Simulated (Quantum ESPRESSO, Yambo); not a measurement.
# Beyond one shot: Mg2Ge (Fm-3m), part 2 of 2

Aim: iterate the self-energy on Mg2Ge (Fm-3m) and follow the gap from cycle to cycle.

Quantum ESPRESSO 7.5 and Yambo 5.3.0; PBE and many-body steps on it, plane waves. Known limits of the many-body steps: not at the basis limit; exchange with frozen shells missing; no spin-orbit coupling; coarse k mesh.

So far. Step 5 (evGW0, cycle 1): Against G0W0 in Yambo (4×4×4 mesh, 47 bands, screening to 68 eV, Godby-Needs plasmon pole), the gap moves by +0.056 eV. Step 6 (evGW0, cycle 2): Against the cycle before, the gap moves by +0.007 eV.

The database entry behind the starting cell differs from later determinations by our own check (0.1 to 0.3 % short, probably kX units), so it need not match the best structure at ambient conditions.

### Step 7. evGW, cycle 1

This step: evGW on PBE, plane waves, norm-conserving pseudopotentials.

Input file gw4.in:

```
HF_and_locXC
gw0
dyson
ppa
em1d
rim_cut
RandQpts= 1000000
RandGvec= 1 RL
EXXRLvcs= 76 Ry
VXCRLvcs= 304 Ry
Chimod= "HARTREE"
% BndsRnXp
 1 | 47 |
%
NGsBlkXp= 5 Ry
% LongDrXp
 1 | 1 | 1 |
%
% GbndRnge
 1 | 47 |
%
DysSolver= "n"
ExtendOut
PPAPntXp= 27.21138 eV
% QPkrange
 1 | 8 | 14 | 22 |
%
GfnQPdb= "E < ./gw1/ndb.QP"
XfnQPdb= "E < ./gw1/ndb.QP"
```

Launch:

```sh
$ OMP_NUM_THREADS=1 mpirun -n 4 yambo -F gw4.in -J gw4 -C gw4 > gw4.log
```

The log of the run:

```text
 Yambo, version 5.3.0

 [02] CORE Variables Setup
 =========================

  [... cell, symmetries and grids as in the set-up ...]

  [02.05] Energies & Occupations
  ==============================

  [X] === General ===
  [X] Electronic Temperature                        :  0.000000  0.000000 [eV K]
  [X] Bosonic    Temperature                        :  0.000000  0.000000 [eV K]
  [X] Finite Temperature mode                       : no
  [X] El. density                                   :  0.52419E+24 [cm-3]
[...]
Sx RL components                                 :   4957

   QP @ state[ 1 ] K range                          :   1   8
   QP @ state[ 1 ] b range                          :  14  22
   GF energies kind                                 : Perdew, Burke & Ernzerhof(X)+Perdew, Burke & Ernzerhof(C)+ E < ./gw1/ndb.QP + @E Fit
   GF WF`s kind                                     : Perdew, Burke & Ernzerhof(X)+Perdew, Burke & Ernzerhof(C)
   Xs energies kind                                 : Perdew, Burke & Ernzerhof(X)+Perdew, Burke & Ernzerhof(C)
   Xs WF`s kind                                     : Perdew, Burke & Ernzerhof(X)+Perdew, Burke & Ernzerhof(C)

 [15] Game Over & Game summary
```

This step gave:

```
quasiparticle gap on the mesh                         : 0.7683 eV
gap of the density functional on the mesh             : 0.1319 eV
k of the valence top                                  : 0, 0, 0
k of the conduction bottom                            : 0, -0.5, -0.5
least direct quasiparticle gap on the computed points : 1.861 eV
```

Against G0W0 in Yambo (4×4×4 mesh, 47 bands, screening to 68 eV, Godby-Needs plasmon pole), the gap moves by +0.116 eV.

The program's own table gives 0.867 eV, which is too large where the input levels are shifted: this version takes Σc at the unshifted level E₀, yet steps from the shifted one. The value above is the Newton step from E₀, E₀ + Z(Σc + Σx − Vxc), rebuilt from the printed columns.

### Step 8. evGW, cycle 2

gw5.in, as its differences from gw4.in of step 7:

```diff
@@ -27,3 +27,3 @@
 %
-GfnQPdb= "E < ./gw1/ndb.QP"
-XfnQPdb= "E < ./gw1/ndb.QP"
+GfnQPdb= "E < ./gw4_fix/ndb.QP"
+XfnQPdb= "E < ./gw4_fix/ndb.QP"
```

Launch:

```sh
$ OMP_NUM_THREADS=1 mpirun -n 4 yambo -F gw5.in -J gw5 -C gw5 > gw5.log
```

The log of the run:

```text
 Yambo, version 5.3.0

 [02] CORE Variables Setup
 =========================

  [... cell, symmetries and grids as in the set-up ...]

  [02.05] Energies & Occupations
  ==============================

  [X] === General ===
  [X] Electronic Temperature                        :  0.000000  0.000000 [eV K]
  [X] Bosonic    Temperature                        :  0.000000  0.000000 [eV K]
  [X] Finite Temperature mode                       : no
  [X] El. density                                   :  0.52419E+24 [cm-3]
[...]
Sx RL components                                 :   4957

   QP @ state[ 1 ] K range                          :   1   8
   QP @ state[ 1 ] b range                          :  14  22
   GF energies kind                                 : Perdew, Burke & Ernzerhof(X)+Perdew, Burke & Ernzerhof(C)+ E < ./gw1/ndb.QP + @E Fit+ E < ./gw4_fix/
   GF WF`s kind                                     : Perdew, Burke & Ernzerhof(X)+Perdew, Burke & Ernzerhof(C)
   Xs energies kind                                 : Perdew, Burke & Ernzerhof(X)+Perdew, Burke & Ernzerhof(C)
   Xs WF`s kind                                     : Perdew, Burke & Ernzerhof(X)+Perdew, Burke & Ernzerhof(C)

 [15] Game Over & Game summary
```

Numbers from this step:

* quasiparticle gap on the mesh: 0.7995 eV
* gap of the density functional on the mesh: 0.1319 eV
* k of the valence top: 0, 0, 0
* k of the conduction bottom: 0, -0.5, -0.5
* least direct quasiparticle gap on the computed points: 1.895 eV

Against the cycle before, the gap moves by +0.031 eV.

The program's own table gives 0.917 eV, which is too large where the input levels are shifted: this version takes Σc at the unshifted level E₀, yet steps from the shifted one. The value above is the Newton step from E₀, E₀ + Z(Σc + Σx − Vxc), rebuilt from the printed columns.

### Step 9. evGW, cycle 3

gw6.in, as its differences from gw5.in of step 8:

```diff
@@ -27,3 +27,3 @@
 %
-GfnQPdb= "E < ./gw4_fix/ndb.QP"
-XfnQPdb= "E < ./gw4_fix/ndb.QP"
+GfnQPdb= "E < ./gw5_fix/ndb.QP"
+XfnQPdb= "E < ./gw5_fix/ndb.QP"
```

Launch:

```sh
$ OMP_NUM_THREADS=1 mpirun -n 4 yambo -F gw6.in -J gw6 -C gw6 > gw6.log
```

The log of the run:

```text
 Yambo, version 5.3.0

 [02] CORE Variables Setup
 =========================

  [... cell, symmetries and grids as in the set-up ...]

  [02.05] Energies & Occupations
  ==============================

  [X] === General ===
  [X] Electronic Temperature                        :  0.000000  0.000000 [eV K]
  [X] Bosonic    Temperature                        :  0.000000  0.000000 [eV K]
  [X] Finite Temperature mode                       : no
  [X] El. density                                   :  0.52419E+24 [cm-3]
[...]
Sx RL components                                 :   4957

   QP @ state[ 1 ] K range                          :   1   8
   QP @ state[ 1 ] b range                          :  14  22
   GF energies kind                                 : Perdew, Burke & Ernzerhof(X)+Perdew, Burke & Ernzerhof(C)+ E < ./gw1/ndb.QP + @E Fit+ E < ./gw4_fix/
   GF WF`s kind                                     : Perdew, Burke & Ernzerhof(X)+Perdew, Burke & Ernzerhof(C)
   Xs energies kind                                 : Perdew, Burke & Ernzerhof(X)+Perdew, Burke & Ernzerhof(C)
   Xs WF`s kind                                     : Perdew, Burke & Ernzerhof(X)+Perdew, Burke & Ernzerhof(C)

 [15] Game Over & Game summary
```

Numbers from this step:

| Item | Value |
| --- | --- |
| quasiparticle gap on the mesh | 0.8090 eV |
| gap of the density functional on the mesh | 0.1319 eV |
| k of the valence top | 0, 0, 0 |
| k of the conduction bottom | 0, -0.5, -0.5 |
| least direct quasiparticle gap on the computed points | 1.904 eV |

Against the cycle before, the gap moves by +0.009 eV.

The program's own table gives 0.931 eV, which is too large where the input levels are shifted: this version takes Σc at the unshifted level E₀, yet steps from the shifted one. The value above is the Newton step from E₀, E₀ + Z(Σc + Σx − Vxc), rebuilt from the printed columns.

### Step 10. Side by side

```csv
run,mesh,bands,screening cutoff (eV),DFT gap (eV),gap on the mesh (eV),direct (eV)
G0W0,4×4×4,47,68,0.132,0.652,1.726
"evGW0, cycle 1",4×4×4,47,68,0.132,0.708,1.801
"evGW0, cycle 2",4×4×4,47,68,0.132,0.715,1.810
"evGW, cycle 1",4×4×4,47,68,0.132,0.768,1.861
"evGW, cycle 2",4×4×4,47,68,0.132,0.800,1.895
"evGW, cycle 3",4×4×4,47,68,0.132,0.809,1.904
```

### Step 11. Summary of results

```
G0W0           : 0.652 eV
evGW0, cycle 1 : 0.708 eV
evGW0, cycle 2 : 0.715 eV
evGW, cycle 1  : 0.768 eV
evGW, cycle 2  : 0.800 eV
evGW, cycle 3  : 0.809 eV
known limits   : not at the basis limit; exchange with frozen shells missing; no spin-orbit coupling; coarse k mesh
```

evGW0 ends at 0.71 eV, +0.06 eV from G0W0, after 2 cycles; the last moved the gap by 0.007 eV. evGW ends at 0.81 eV, +0.16 eV from G0W0, after 3 cycles; the last moved the gap by 0.009 eV. Bands and cutoff are finite, so the gap is not at the basis limit. The miss can reach some tenths of an eV and take either sign; the mesh is an error of its own. The 4×4×4 mesh is coarse for this cell, which bears on the long-range parts of exchange and screening. The norm-conserving file of at least one element keeps a d shell over frozen s and p shells of the same row. Exchange with those shells is missing from the self-energy, an error of 0.3 to 0.9 eV in cases checked, whose sign depends on which edge lies on those atoms. The many-body steps are scalar-relativistic: spin-orbit coupling is not in them.

[Paths, hosts, dates, memory and timing lines, banners, echoed tables and standing remarks are left out of the program output.]

[Logs are printed without paths, hosts, clocks, repeated set-up lines and the standing remarks that a program may print on its own settings, such as how far it seeks lower states.]

[Runs of the session that timed out or met a known fault of the program may be left out.]

[Hosts, paths, dates, database ids (printed as entryN), source tags and the programs' standing remarks are cut or masked in the printed files.]
